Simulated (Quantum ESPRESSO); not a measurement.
# Simulated XPS, UPS and emission spectra of Ga, part 17 of 19

Aim: the valence spectrum of Ga from He I to hard X-rays, and which orbitals make each feature.

Quantum ESPRESSO 7.5; DFT, PBE, plane waves, ultrasoft GBRV pseudopotentials, scalar-relativistic (the session's first sound run).

So far. Step 12 (Another volume: self-consistent run): For the pressure, step 2 gave 1.30 GPa; this run, with scale 0.96, gives 3.87 GPa (+198 %). Step 15 (Another volume: bands): Of the bands kept, 6 cross the Fermi level on this path.

### 19. Other settings: self-consistent run: mixing_beta = 0.2, mixing_mode = "TF" and degauss = 0.01029

This step: DFT, PBE, plane waves, ultrasoft GBRV pseudopotentials, scalar-relativistic; changed: mixing_beta = 0.2, mixing_mode = "TF", degauss = 0.01029 (Quantum ESPRESSO 7.5).

Some settings are changed to see whether the read-outs move.

Input file scf.in:

```
&control
  calculation = 'scf'
  prefix = 'pes'
  outdir = './tmp'
  pseudo_dir = './pp'
  tprnfor = .true.
  tstress = .true.
/
&system
  ibrav = 0
  nat = 4
  ntyp = 1
  ecutwfc = 40.0
  ecutrho = 200.0
  occupations = 'smearing'
  nbnd = 50
  smearing = 'fd'
  degauss = 0.01029
/
&electrons
  conv_thr = 2.4e-08
  mixing_beta = 0.2
  electron_maxstep = 120
  mixing_mode = 'TF'
  mixing_ndim = 4
/
ATOMIC_SPECIES
Ga 69.7230 ga_pbe_v1.4.uspp.F.UPF
CELL_PARAMETERS angstrom
 2.261500000 -3.830500000 0.000000000
 2.261500000 3.830500000 0.000000000
 0.000000000 0.000000000 4.524000000
ATOMIC_POSITIONS crystal
Ga 0.345100000 0.654900000 0.419000000
Ga 0.154900000 0.845100000 0.919000000
Ga 0.654900000 0.345100000 0.581000000
Ga 0.845100000 0.154900000 0.081000000
K_POINTS automatic
10 10 8 0 0 0
```

Started as:

```console
> OMP_NUM_THREADS=1 mpirun -n 4 pw.x -nk 4 -in scf.in > scf.out
```

The program printed:

```text
[banner, memory and clock lines left out]
Program PWSCF v.7.5 starts

          URL

     Message from routine setup:
     using ibrav=0 with symmetry is DISCOURAGED, use correct ibrav instead

     G-vector sticks info

     bravais-lattice index     =            0
     lattice parameter (alat)  =       8.4060  a.u.
     unit-cell volume          =     528.9337 (a.u.)^3
     number of atoms/cell      =            4
     number of atomic types    =            1
     number of electrons       =        76.00
     number of Kohn-Sham states=           50
     kinetic-energy cutoff     =      40.0000  Ry
     charge density cutoff     =     200.0000  Ry
     scf convergence threshold =      2.4E-08
     mixing beta               =       0.2000
     number of iterations used =            4  TF        mixing
     Exchange-correlation=  SLA  PW   PBX  PBC
                           (   1   4   3   4   0   0   0)

     celldm(1)=   8.406013  celldm(2)=   0.000000  celldm(3)=   0.000000
     celldm(4)=   0.000000  celldm(5)=   0.000000  celldm(6)=   0.000000

     crystal axes: (cart. coord. in units of alat)
               a(1) = (   0.508400  -0.861121   0.000000 )
               a(2) = (   0.508400   0.861121   0.000000 )
               a(3) = (   0.000000   0.000000   1.017024 )

     reciprocal axes: (cart. coord. in units 2 pi/alat)
               b(1) = (  0.983478 -0.580638  0.000000 )
               b(2) = (  0.983478  0.580638 -0.000000 )
               b(3) = ( -0.000000  0.000000  0.983261 )

     PseudoPot. # 1 for Ga read from file:
     ./pp/ga_pbe_v1.4.uspp.F.UPF
     Pseudo is Ultrasoft + core correction, Zval = 19.0
     Generated by new atomic code, or converted to UPF format
     Using radial grid of  871 points,  6 beta functions with:
                l(1) =   0
                l(2) =   0
                l(3) =   1
                l(4) =   1
                l(5) =   2
                l(6) =   2
     Q(r) pseudized with  8 coefficients,  rinner =    1.250   1.250   1.250
                                                       1.250   1.250

     atomic species   valence    mass     pseudopotential
     Ga               19.00    69.72300     Ga( 1.00)

      8 Sym. Ops., with inversion, found ( 4 have fractional translation)

   Cartesian axes

     site n.     atom                  positions (alat units)
         1        Ga     tau(   1) = (   0.5083998   0.2667753   0.4261332  )
         2        Ga     tau(   2) = (   0.5083998   0.5943458   0.9346455  )
         3        Ga     tau(   3) = (   0.5083998  -0.2667753   0.5908912  )
         4        Ga     tau(   4) = (   0.5083998  -0.5943458   0.0823790  )

     number of k points=   155  Fermi-Dirac smearing, width (Ry)=  0.0103

     Number of k-points >= 100: set verbosity='high' to print them.

     Dense  grid:    25197 G-vectors     FFT dimensions: (  40,  40,  40)

     Smooth grid:    18075 G-vectors     FFT dimensions: (  36,  36,  36)

     Check: negative core charge=   -0.000002

     Initial potential from superposition of free atoms

     starting charge      72.0000, renormalised to      76.0000
     Starting wfcs are   48 randomized atomic wfcs +    2 random wfcs

     per-process dynamical memory:    93.4 Mb

     Self-consistent Calculation

     iteration #  1     ecut=    40.00 Ry     beta= 0.20
     Davidson diagonalization with overlap
     ethr =  1.00E-02,  avg # of iterations =  5.4

     total energy              =   -1660.77159764 Ry
     estimated scf accuracy    <      37.95419728 Ry

     iteration #  2     ecut=    40.00 Ry     beta= 0.20
     Davidson diagonalization with overlap
     ethr =  1.00E-02,  avg # of iterations =  2.0

     total energy              =   -1661.08258366 Ry
     estimated scf accuracy    <       6.24000540 Ry

     iteration #  3     ecut=    40.00 Ry     beta= 0.20
     Davidson diagonalization with overlap
     ethr =  8.21E-03,  avg # of iterations =  2.0

     total energy              =   -1662.94981944 Ry
     estimated scf accuracy    <       0.96177657 Ry

     iteration #  4     ecut=    40.00 Ry     beta= 0.20
     Davidson diagonalization with overlap
     ethr =  1.27E-03,  avg # of iterations =  2.1

     total energy              =   -1660.66432974 Ry
     estimated scf accuracy    <       7.62333575 Ry

     iteration #  5     ecut=    40.00 Ry     beta= 0.20
     Davidson diagonalization with overlap
     ethr =  1.27E-03,  avg # of iterations =  2.1

     total energy              =   -1661.82672494 Ry
     estimated scf accuracy    <       0.51955439 Ry

     iteration #  6     ecut=    40.00 Ry     beta= 0.20
     Davidson diagonalization with overlap
     ethr =  6.84E-04,  avg # of iterations =  2.1

     total energy              =   -1661.21965651 Ry
     estimated scf accuracy    <       1.51914518 Ry

     iteration #  7     ecut=    40.00 Ry     beta= 0.20
     Davidson diagonalization with overlap
     ethr =  6.84E-04,  avg # of iterations =  2.0

     total energy              =   -1661.47309120 Ry
     estimated scf accuracy    <       0.10398926 Ry

     iteration #  8     ecut=    40.00 Ry     beta= 0.20
     Davidson diagonalization with overlap
     ethr =  1.37E-04,  avg # of iterations =  2.4

     total energy              =   -1661.24532434 Ry
     estimated scf accuracy    <       0.34395340 Ry

     iteration #  9     ecut=    40.00 Ry     beta= 0.20
     Davidson diagonalization with overlap
     ethr =  1.37E-04,  avg # of iterations =  2.3

     total energy              =   -1661.35477884 Ry
     estimated scf accuracy    <       0.03308126 Ry

     iteration # 10     ecut=    40.00 Ry     beta= 0.20
     Davidson diagonalization with overlap
     ethr =  4.35E-05,  avg # of iterations =  2.3

     total energy              =   -1661.36453348 Ry
     estimated scf accuracy    <       0.00272724 Ry

     iteration # 11     ecut=    40.00 Ry     beta= 0.20
     Davidson diagonalization with overlap
     ethr =  3.59E-06,  avg # of iterations =  4.0

     total energy              =   -1661.36509193 Ry
     estimated scf accuracy    <       0.00003476 Ry

     iteration # 12     ecut=    40.00 Ry     beta= 0.20
     Davidson diagonalization with overlap
     ethr =  4.57E-08,  avg # of iterations =  4.5

     total energy              =   -1661.36503214 Ry
     estimated scf accuracy    <       0.00026451 Ry

     iteration # 13     ecut=    40.00 Ry     beta= 0.20
     Davidson diagonalization with overlap
     ethr =  4.57E-08,  avg # of iterations =  2.1

     total energy              =   -1661.36508953 Ry
     estimated scf accuracy    <       0.00001228 Ry

     iteration # 14     ecut=    40.00 Ry     beta= 0.20
     Davidson diagonalization with overlap
     ethr =  1.62E-08,  avg # of iterations =  1.2

     total energy              =   -1661.36509398 Ry
     estimated scf accuracy    <       0.00000787 Ry

     iteration # 15     ecut=    40.00 Ry     beta= 0.20
     Davidson diagonalization with overlap
     ethr =  1.04E-08,  avg # of iterations =  1.0

     total energy              =   -1661.36509733 Ry
     estimated scf accuracy    <       0.00000517 Ry

     iteration # 16     ecut=    40.00 Ry     beta= 0.20
     Davidson diagonalization with overlap
     ethr =  6.80E-09,  avg # of iterations =  2.0

     total energy              =   -1661.36509688 Ry
     estimated scf accuracy    <       0.00000330 Ry

     iteration # 17     ecut=    40.00 Ry     beta= 0.20
     Davidson diagonalization with overlap
     ethr =  4.34E-09,  avg # of iterations =  2.0

     total energy              =   -1661.36509755 Ry
     estimated scf accuracy    <       0.00000013 Ry

     iteration # 18     ecut=    40.00 Ry     beta= 0.20
     Davidson diagonalization with overlap
     ethr =  1.69E-10,  avg # of iterations =  1.9

     total energy              =   -1661.36509754 Ry
     estimated scf accuracy    <       0.00000010 Ry

     iteration # 19     ecut=    40.00 Ry     beta= 0.20
     Davidson diagonalization with overlap
     ethr =  1.28E-10,  avg # of iterations =  2.1

     total energy              =   -1661.36509759 Ry
     estimated scf accuracy    <       0.00000005 Ry

     iteration # 20     ecut=    40.00 Ry     beta= 0.20
     Davidson diagonalization with overlap
     ethr =  6.09E-11,  avg # of iterations =  2.2

     total energy              =   -1661.36509759 Ry
     estimated scf accuracy    <       0.00000014 Ry

     iteration # 21     ecut=    40.00 Ry     beta= 0.20
     Davidson diagonalization with overlap
     ethr =  6.09E-11,  avg # of iterations =  2.0

     total energy              =   -1661.36509759 Ry
     estimated scf accuracy    <       0.00000003 Ry

     iteration # 22     ecut=    40.00 Ry     beta= 0.20
     Davidson diagonalization with overlap
     ethr =  3.67E-11,  avg # of iterations =  2.0

     total energy              =   -1661.36509760 Ry
     estimated scf accuracy    <       0.00000003 Ry

     iteration # 23     ecut=    40.00 Ry     beta= 0.20
     Davidson diagonalization with overlap
     ethr =  3.67E-11,  avg # of iterations =  2.0

     End of self-consistent calculation

     Number of k-points >= 100: set verbosity='high' to print the bands.

     the Fermi energy is    10.4045 ev

!    total energy              =   -1661.36509761 Ry
     estimated scf accuracy    <          1.5E-09 Ry
     smearing contrib. (-TS)   =      -0.00474543 Ry
     internal energy E=F+TS    =   -1661.36035218 Ry

     The total energy is F=E-TS. E is the sum of the following terms:
     one-electron contribution =   -1413.15049066 Ry
     hartree contribution      =     735.72485993 Ry
     xc contribution           =    -194.09068616 Ry
     ewald contribution        =    -789.84403528 Ry

     convergence has been achieved in  23 iterations

     Forces acting on atoms (cartesian axes, Ry/au):

     atom    1 type  1   force =    -0.00000000    0.00472152   -0.00152884
     atom    2 type  1   force =     0.00000000   -0.00472152   -0.00152884
     atom    3 type  1   force =     0.00000000   -0.00472152    0.00152884
     atom    4 type  1   force =    -0.00000000    0.00472152    0.00152884

     Total force =     0.009926     Total SCF correction =     0.000134

     Computing stress (Cartesian axis) and pressure

          total   stress  (Ry/bohr**3)                   (kbar)     P=       11.18
   0.00007617  -0.00000000   0.00000000           11.21       -0.00        0.00
  -0.00000000   0.00009976   0.00000000           -0.00       14.67        0.00
   0.00000000   0.00000000   0.00005209            0.00        0.00        7.66

     XML data file, charge density, pseudopotentials, collected wavefunctions

                                        0.00s GPU  (    2982 calls)
```

The job ended after 2.5 min (4 MPI ranks of Arm Neoverse V2, shared host).

This step gave:

| Quantity | Value |
| --- | --- |
| free energy | -22604.0237 eV |
| Fermi energy | 10.40 eV |
| pressure | 1.118 GPa |

Against step 2 (now smearing width 0.14 eV and other mixing), the pressure goes from 1.30 to 1.12 GPa (-14 %) and the free energy moves by -7.1 meV an atom.

(Continued in part 18 of 19.)

[Logs are printed without paths, hosts, clocks, repeated set-up lines and the standing remarks that a program may print on its own settings, such as how far it seeks lower states.]

[Hosts, paths, dates, database ids (printed as entryN), source tags and the programs' standing remarks are cut or masked in the printed files.]

[Maps of the electrostatic potential energy from the unnamed code leave out the sawtooth potential of an applied field or a dipole correction, so their vacuum need not be flat; work functions include it.]

[Peak lists hold at most the 14 tallest peaks of each spectrum; further lines can be left out.]
